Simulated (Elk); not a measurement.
**NaH: convergence and level of theory in optics**

Aim: to see which settings the spectrum of NaH depends on, and what each costs.

Calculated with Elk 11.2.3 (patched build); DFT, PBE, all-electron APW+lo, Dirac cores, scalar-relativistic bands, independent-particle optical response without local fields.

## Step 1: Starting point

The structure is cubic, space group Fm-3m (No. 225). Conventional cell: a = 4.880 Å, b = 4.880 Å, c = 4.880 Å, α = 90.00°, β = 90.00°, γ = 90.00°. Na has 6 H at 2.44 Å nearest. Nearest to H lie 6 Na at 2.44 Å. Farther neighbours are not listed.

## Step 2: Ground state

The self-consistent density comes first; it also tells whether there is a gap, which decides the occupations and the need for a Drude term.

This step: DFT, PBE, all-electron APW+lo, Dirac cores, scalar-relativistic bands, ground state (Elk 11.2.3 (patched build)).

elk.in

```
tasks
  0
  120

xctype
  20

nempty
  14

lorbcnd
  .true.

rgkmax
  7.0

swidth
  0.0018375

maxscl
  100

epsengy
  1e-05

sppath
  './'

avec
  0.000000000000 4.610931744087 4.610931744087
  4.610931744087 0.000000000000 4.610931744087
  4.610931744087 4.610931744087 0.000000000000

atoms
  2
  'Na.in'
  1
  0.000000000000 0.000000000000 0.000000000000   0.000 0.000 0.000
  'H.in'
  1
  0.500000000000 0.500000000000 0.500000000000   0.000 0.000 0.000

ngridk
  12 12 12
```

Launch:

```
> OMP_NUM_THREADS=4 elk
```

Numbers of over 12 decimals in the logs are rounded to 6 here.

The log of the run:

```text
┌─────────────────────────┐
│ Elk code version 11.2.3 │
└─────────────────────────┘

All units are atomic (Hartree, Bohr, etc.)

┌─────────────────────────────────────────────────┐
│ Ground-state run starting from atomic densities │
└─────────────────────────────────────────────────┘

Lattice vectors :
   0.000000000       4.610931744       4.610931744
   4.610931744       0.000000000       4.610931744
   4.610931744       4.610931744       0.000000000

Reciprocal lattice vectors :
 -0.6813357534      0.6813357534      0.6813357534
[...]
Charges :
 core                        :    2.000000000
 valence                     :    10.00000000
 interstitial                :    1.213648657
 muffin-tins (core leakage)
  species : 1 (Na)
   atom 1                    :    10.04720257     ( -0.9715865623E-07)
  species : 2 (H)
   atom 1                    :   0.7391487770     (   0.000000000    )
 total in muffin-tins        :    10.78635134
 total calculated charge     :    12.00000180
 total charge                :    12.00000000
 error                       :   0.1803514612E-05

┌──────────────────────────────┐
│ Self-consistent loop stopped │
└──────────────────────────────┘

Wrote STATE.OUT
[key lines of the parts left out:]
total energy                :     -163.03220066384
```

Run time: 9.9 s. Hardware: 4 threads of Arm Neoverse V2, shared host; peak memory 0.09 GiB.

This step gave:

| Quantity | Value |
| --- | --- |
| total energy | -163.0 Ha |
| Fermi energy | -0.09609 eV |
| DOS at the Fermi level | 2.00e-9 states/eV/cell |
| gap on the k-mesh | 3.711 eV |
| direct gap on the mesh | 4.555 eV |

There is a gap, 3.71 eV on this mesh (points off the mesh can give less), so no carriers' term is needed.

## Step 3: Independent particles

The spectrum is a sum over vertical transitions between filled and empty bands at the fixed density, so many empty bands are needed.

This step: DFT, PBE, all-electron APW+lo, Dirac cores, scalar-relativistic bands, independent-particle optical response without local fields (Elk 11.2.3 (patched build)).

Changes to elk.in since step 2:

```diff
@@ -1,4 +1,6 @@
 tasks
-  0
-  120
+  121
+
+optcomp
+  1 1
 
@@ -17,9 +19,7 @@
 swidth
-  0.0018375
+  0.0073499
 
-maxscl
-  100
-
-epsengy
-  1e-05
+wplot
+  400 100 0
+  0.0 0.80849
```

Launch:

```
> OMP_NUM_THREADS=4 elk
```

The log of the run:

```text
┌─────────────────────────────────┐
│ Elk code version 11.2.3 started │
└─────────────────────────────────┘

Info(readinput): the functional depends on the density's gradient
 muffin-tin radial points multiplied by    2.00000
 (not where nrmtscf is given)

┌────────────────────┐
│ Current task : 121 │
└────────────────────┘

Info(dielectric):
 dielectric tensor written to EPSILON_ij.OUT
 optical conductivity written to SIGMA_ij.OUT
 for components
  i = 1, j = 1

┌──────────────────┐
│ Elk code stopped │
└──────────────────┘
```

Wall time 1.5 s (4 threads); peak memory 0.03 GiB.

Numbers from this step:

| Item | Value |
| --- | --- |
| electronic dielectric constant ε∞, mean over x, y and z (by symmetry where fewer were run) | 3.149 |
| main peak of Im epsilon, first axis | 5.424 eV |
| centre of weight of the strongest loss peak in the window | 10.76 eV |

Values under the direct gap are tails of Lorentzian lines. Im ε, E ∥ x against photon energy; read off at these points:

```
photon energy (eV)  Im ε, E ∥ x
               0.0            0
               1.0       0.0273
               2.0       0.0684
               3.0        0.162
               4.0        0.584
               5.0         7.44
               5.4         8.94
               6.0         4.75
               7.0         1.84
               8.0         1.11
               9.0        0.894
              10.0        0.544
              11.0        0.425
              12.0        0.388
              13.0        0.323
              14.0        0.301
              15.0        0.169
              16.0       0.0841
              17.0        0.102
              18.0       0.0685
              19.0       0.0560
              20.0       0.0668
              21.0        0.106
```

The Im ε, E ∥ x has its highest peak at 5.45 eV. 

## Step 4: RPA with local fields

The induced potential is part of this response.

This step: DFT, PBE, all-electron APW+lo, Dirac cores, scalar-relativistic bands, RPA, optical limit (Elk 11.2.3 (patched build)).

Changes to elk.in since step 3:

```diff
@@ -1,3 +1,9 @@
 tasks
-  121
+  320
+
+fxctype
+  1
+
+gmaxrf
+  2.2
```

Launch:

```
> OMP_NUM_THREADS=4 elk
```

The log of the run:

```text
┌─────────────────────────────────┐
│ Elk code version 11.2.3 started │
└─────────────────────────────────┘

Info(readinput): the functional depends on the density's gradient
 muffin-tin radial points multiplied by    2.00000
 (not where nrmtscf is given)

┌────────────────────┐
│ Current task : 320 │
└────────────────────┘

Info(tddftlr):
 Dielectric tensor written to EPSILON_TDDFT_ij.OUT
 Inverse written to EPSINV_TDDFT_ij.OUT
 Macroscopic part written to EPSM_TDDFT_ij.OUT
 for components
  i = 1, j = 1

 Faraday angle parameters Δδ and Δβ written to FARADAY.OUT
 MOKE Kerr angle written to KERR_TDDFT.OUT
 Magnetic linear dichroism (MLD) spectrum written to MLD.OUT

 Note that the q-vector is zero and therefore the head of the
 tensor is a 3 × 3 matrix and the wings are 3 × ngrf matrices

┌──────────────────┐
│ Elk code stopped │
└──────────────────┘
```

The job ended after 78 s (4 threads; peak memory 0.05 GiB; 4.9 min of CPU time).

Read-outs, printed or worked out from the files:

```
electronic dielectric constant ε∞, mean over x, y and z (by symmetry where fewer were run) : 2.839
main peak of Im epsilon, first axis                                                        : 5.548 eV
centre of weight of the strongest loss peak in the window                                  : 10.59 eV
```

The runs together. Table of Im ε by photon energy; read off at these points:

```
photon energy (eV)  base run  RPA with local fields
               0.0         0                      -
               1.0    0.0273                 0.0213
               2.0    0.0684                 0.0528
               3.0     0.162                  0.122
               4.0     0.584                  0.408
               5.0      7.44                   4.70
               5.4      8.94                   6.56
               5.6      7.86                   7.01
               6.0      4.75                   4.64
               7.0      1.84                   1.92
               8.0      1.11                   1.15
               9.0     0.894                  0.971
              10.0     0.544                  0.576
              11.0     0.425                  0.505
              12.0     0.388                  0.489
              13.0     0.323                  0.389
              14.0     0.301                  0.347
              15.0     0.169                  0.228
              16.0    0.0841                  0.125
              17.0     0.102                  0.145
              18.0    0.0685                  0.100
              19.0    0.0560                 0.0659
              20.0    0.0668                 0.0694
              21.0     0.106                  0.121
```

ε∞ goes from 3.15 to 2.84, the main peak goes from 5.42 to 5.55 eV and the centre of weight of the strongest loss peak goes from 10.8 to 10.6 eV, at 7.7 times the base run's time with the bands' step included (this step alone took 78 s, against 1.5 s).

## Step 5: ALDA kernel

The adiabatic LDA kernel adds short-range exchange and correlation to the response; in crystals it binds no excitons.

This step: DFT, PBE, all-electron APW+lo, Dirac cores, scalar-relativistic bands, linear-response TDDFT with the ALDA kernel, optical limit (Elk 11.2.3 (patched build)).

Changes to elk.in since step 4:

```diff
@@ -4,3 +4,3 @@
 fxctype
-  1
+  3
```

Launch:

```
> OMP_NUM_THREADS=4 elk
```

The log of the run:

```text
┌─────────────────────────────────┐
│ Elk code version 11.2.3 started │
└─────────────────────────────────┘

Info(readinput): the functional depends on the density's gradient
 muffin-tin radial points multiplied by    2.00000
 (not where nrmtscf is given)

┌────────────────────┐
│ Current task : 320 │
└────────────────────┘

Info(tddftlr):
 Dielectric tensor written to EPSILON_TDDFT_ij.OUT
 Inverse written to EPSINV_TDDFT_ij.OUT
 Macroscopic part written to EPSM_TDDFT_ij.OUT
 for components
  i = 1, j = 1

 Faraday angle parameters Δδ and Δβ written to FARADAY.OUT
 MOKE Kerr angle written to KERR_TDDFT.OUT
 Magnetic linear dichroism (MLD) spectrum written to MLD.OUT

 Note that the q-vector is zero and therefore the head of the
 tensor is a 3 × 3 matrix and the wings are 3 × ngrf matrices

┌──────────────────┐
│ Elk code stopped │
└──────────────────┘
```

Wall time 79 s (4 threads); peak memory 0.05 GiB; 5 min of CPU time.

This step gave:

| Property | Result |
| --- | --- |
| electronic dielectric constant ε∞, mean over x, y and z (by symmetry where fewer were run) | 3.067 |
| main peak of Im epsilon, first axis | 5.464 eV |
| centre of weight of the strongest loss peak in the window | 10.73 eV |

The runs together. Im ε against photon energy; read off at these points:

```
photon energy (eV)  RPA with local fields  ALDA kernel
               0.5                 0.0102       0.0122
               1.0                 0.0213       0.0256
               1.5                 0.0349       0.0420
               2.0                 0.0528       0.0639
               2.5                 0.0789       0.0964
               3.0                  0.122        0.150
               3.5                  0.203        0.256
               4.0                  0.408        0.530
               4.5                   1.40         1.91
               5.0                   4.70         6.59
               5.5                   7.04         8.45
               6.0                   4.64         4.78
               6.5                   3.27         3.33
               7.0                   1.92         1.87
               7.5                   2.11         2.00
               8.0                   1.15         1.13
               8.5                  0.945        0.925
               9.0                  0.971        0.923
               9.5                  0.752        0.714
              10.0                  0.576        0.558
              10.5                  0.659        0.608
              11.0                  0.505        0.451
              11.5                  0.474        0.439
              12.0                  0.489        0.422
              12.5                  0.292        0.273
              13.0                  0.389        0.349
              13.5                  0.226        0.202
              14.0                  0.347        0.326
              14.5                  0.236        0.194
              15.0                  0.228        0.188
              15.5                  0.213        0.159
              16.0                  0.125       0.0949
              16.5                  0.128        0.111
              17.0                  0.145        0.115
              17.5                  0.121       0.0956
              18.0                  0.100       0.0777
              18.5                 0.0771       0.0651
              19.0                 0.0659       0.0601
              19.5                 0.0784       0.0718
              20.0                 0.0694       0.0708
              20.5                 0.0964       0.0966
              21.0                  0.121        0.122
              21.5                  0.152        0.101
```

Against “RPA with local fields”: ε∞ goes from 2.84 to 3.07, the main peak goes from 5.55 to 5.46 eV and the centre of weight of the strongest loss peak goes from 10.6 to 10.7 eV, at about the same cost with the bands' step included (this step alone took 79 s, against 78 s).

The Im ε (RPA with local fields) has its highest peak at 5.56 eV. 

## Step 6: Runs side by side

Times include the step that made the bands; memory is that of the last step alone.

Times are for 4 threads of Arm Neoverse V2, shared host. The runs compared:

```
no.                    run  electronic dielectric constant ε∞, mean over x, y and z (by symmetry where fewer were run)  main peak of Im epsilon, first axis (eV)  centre of weight of the strongest loss peak in the window (eV)  time  memory (GiB)
  1  independent particles                                                                                       3.149                                     5.424                                                           10.76  11 s          0.03
  2  RPA with local fields                                                                                       2.839                                     5.548                                                           10.59  88 s          0.05
  3            ALDA kernel                                                                                       3.067                                     5.464                                                           10.73  89 s          0.05
```

## Step 7: What came out

| Property | Result |
| --- | --- |
| electronic dielectric constant ε∞, mean over x, y and z (by symmetry where fewer were run) (independent particles) | 3.15 |
| main peak of Im epsilon, first axis | 5.42 eV |
| centre of weight of the strongest loss peak in the window, first axis | 10.8 eV |

What this shows: ε∞ moves most in “RPA with local fields” (-10 %) and “ALDA kernel, local fields included” (-3 %). On the mesh the gap is 3.71 eV and the least direct gap 4.55 eV, so on this mesh the band edges lie at different points. Across the runs of step 6 the electronic dielectric constant ε∞, mean over x, y and z (by symmetry where fewer were run) runs from 2.84 (RPA with local fields) to 3.15 (independent particles), while the wall time spans a factor of 7.8. In the base spectrum excitons and phonon-assisted transitions are missing, and so are local fields; PBE gaps are as a rule too small, which pulls the onset down and ε∞ up. The sum runs over mesh points, so small or evenly spaced maxima can still be ripples of the mesh.

[Machine, clock and banner lines and Python warnings are left out of the logs.]

[Logs are printed without paths, hosts, clocks, repeated set-up lines and the standing remarks that a program may print on its own settings, such as how far it seeks lower states.]

[Hosts, paths, dates, database ids (printed as entryN), source tags and the programs' standing remarks are cut or masked in the printed files.]
